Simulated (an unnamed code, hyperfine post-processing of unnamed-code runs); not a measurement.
# Reading the 7Li spectrum of LiMnPO4

Calculated values: DFT, PBEsol+U, plane-wave PAW, default files (PAW set soft_2), collinear spin, scalar-relativistic (unnamed code), contact and point-dipole shifts scaled to 340 K with Θ = 0 K (a pure Curie law); spin-only moments, above the ordering temperature.

```
Mn P O Li
1.0
     4.40097    0.00000    0.00000
     0.00000   14.70473    0.00000
     0.00000    0.00000    4.86168
Mn P O Li
4 4 16 4
Direct
  0.50000 0.42975 0.75000
  0.00000 0.07025 0.25000
  0.50000 0.57025 0.25000
  0.00000 0.92975 0.75000
  0.50000 0.11328 0.75000
  0.50000 0.88672 0.25000
  0.00000 0.61328 0.75000
  0.00000 0.38672 0.25000
  0.26650 0.94610 0.09238
  0.26650 0.05390 0.59238
  0.23350 0.44610 0.09238
  0.23350 0.55390 0.59238
  0.76650 0.55390 0.90762
  0.76650 0.44610 0.40762
  0.73350 0.94610 0.40762
  0.73350 0.05390 0.90762
  0.18090 0.67282 0.96018
  0.18090 0.32718 0.46018
  0.31910 0.82718 0.46018
  0.31910 0.17282 0.96018
  0.68090 0.82718 0.03982
  0.68090 0.17282 0.53982
  0.81910 0.67282 0.53982
  0.81910 0.32718 0.03982
  0.50000 0.74875 0.75000
  0.50000 0.25125 0.25000
  0.00000 0.75125 0.25000
  0.00000 0.24875 0.75000
```

7Li MAS at 2.35 T (38.9 MHz), 30 kHz, 340 K; contact and dipolar shift alone, no orbital or quadrupolar part; lines under 1.5 % of the strongest are left out. NMR lines, with heights relative to the strongest:

```tsv
position (ppm)	intensity
-1527.6	6.6
-756.2	63
15.3	100
786.7	30
1558.1	19
2329.6	3.0
```

Q: Find the isotropic shifts among the lines and assign them to the Li sites.

Sidebands are spaced by 771 ppm (the spinning rate over the resonance of 38.9 MHz). An isotropic line need not be the tallest: it is the area-weighted centre of its own family of sidebands, and the one that stays put when the rate is changed. Isotropic shifts: 15 ppm for atom 25 and the 3 atoms equivalent to it (4 Mn through links of 100 to 103° (4)), reduced anisotropy 1803 ppm.

Measured cost: 18 s on 8 threads of Intel Xeon 6975P-C (Granite Rapids), shared host (unnamed code, SCF and fields at the nuclei, PBEsol+U, spin-polarised, LiMnPO4, 28 atoms, k-mesh 5×2×4, cutoff 420 eV).

[Logs are printed without paths, hosts, clocks, repeated set-up lines and the standing remarks that a program may print on its own settings, such as how far it seeks lower states.]

[Hosts, paths, dates, database ids (printed as entryN), source tags and the programs' standing remarks are cut or masked in the printed files.]
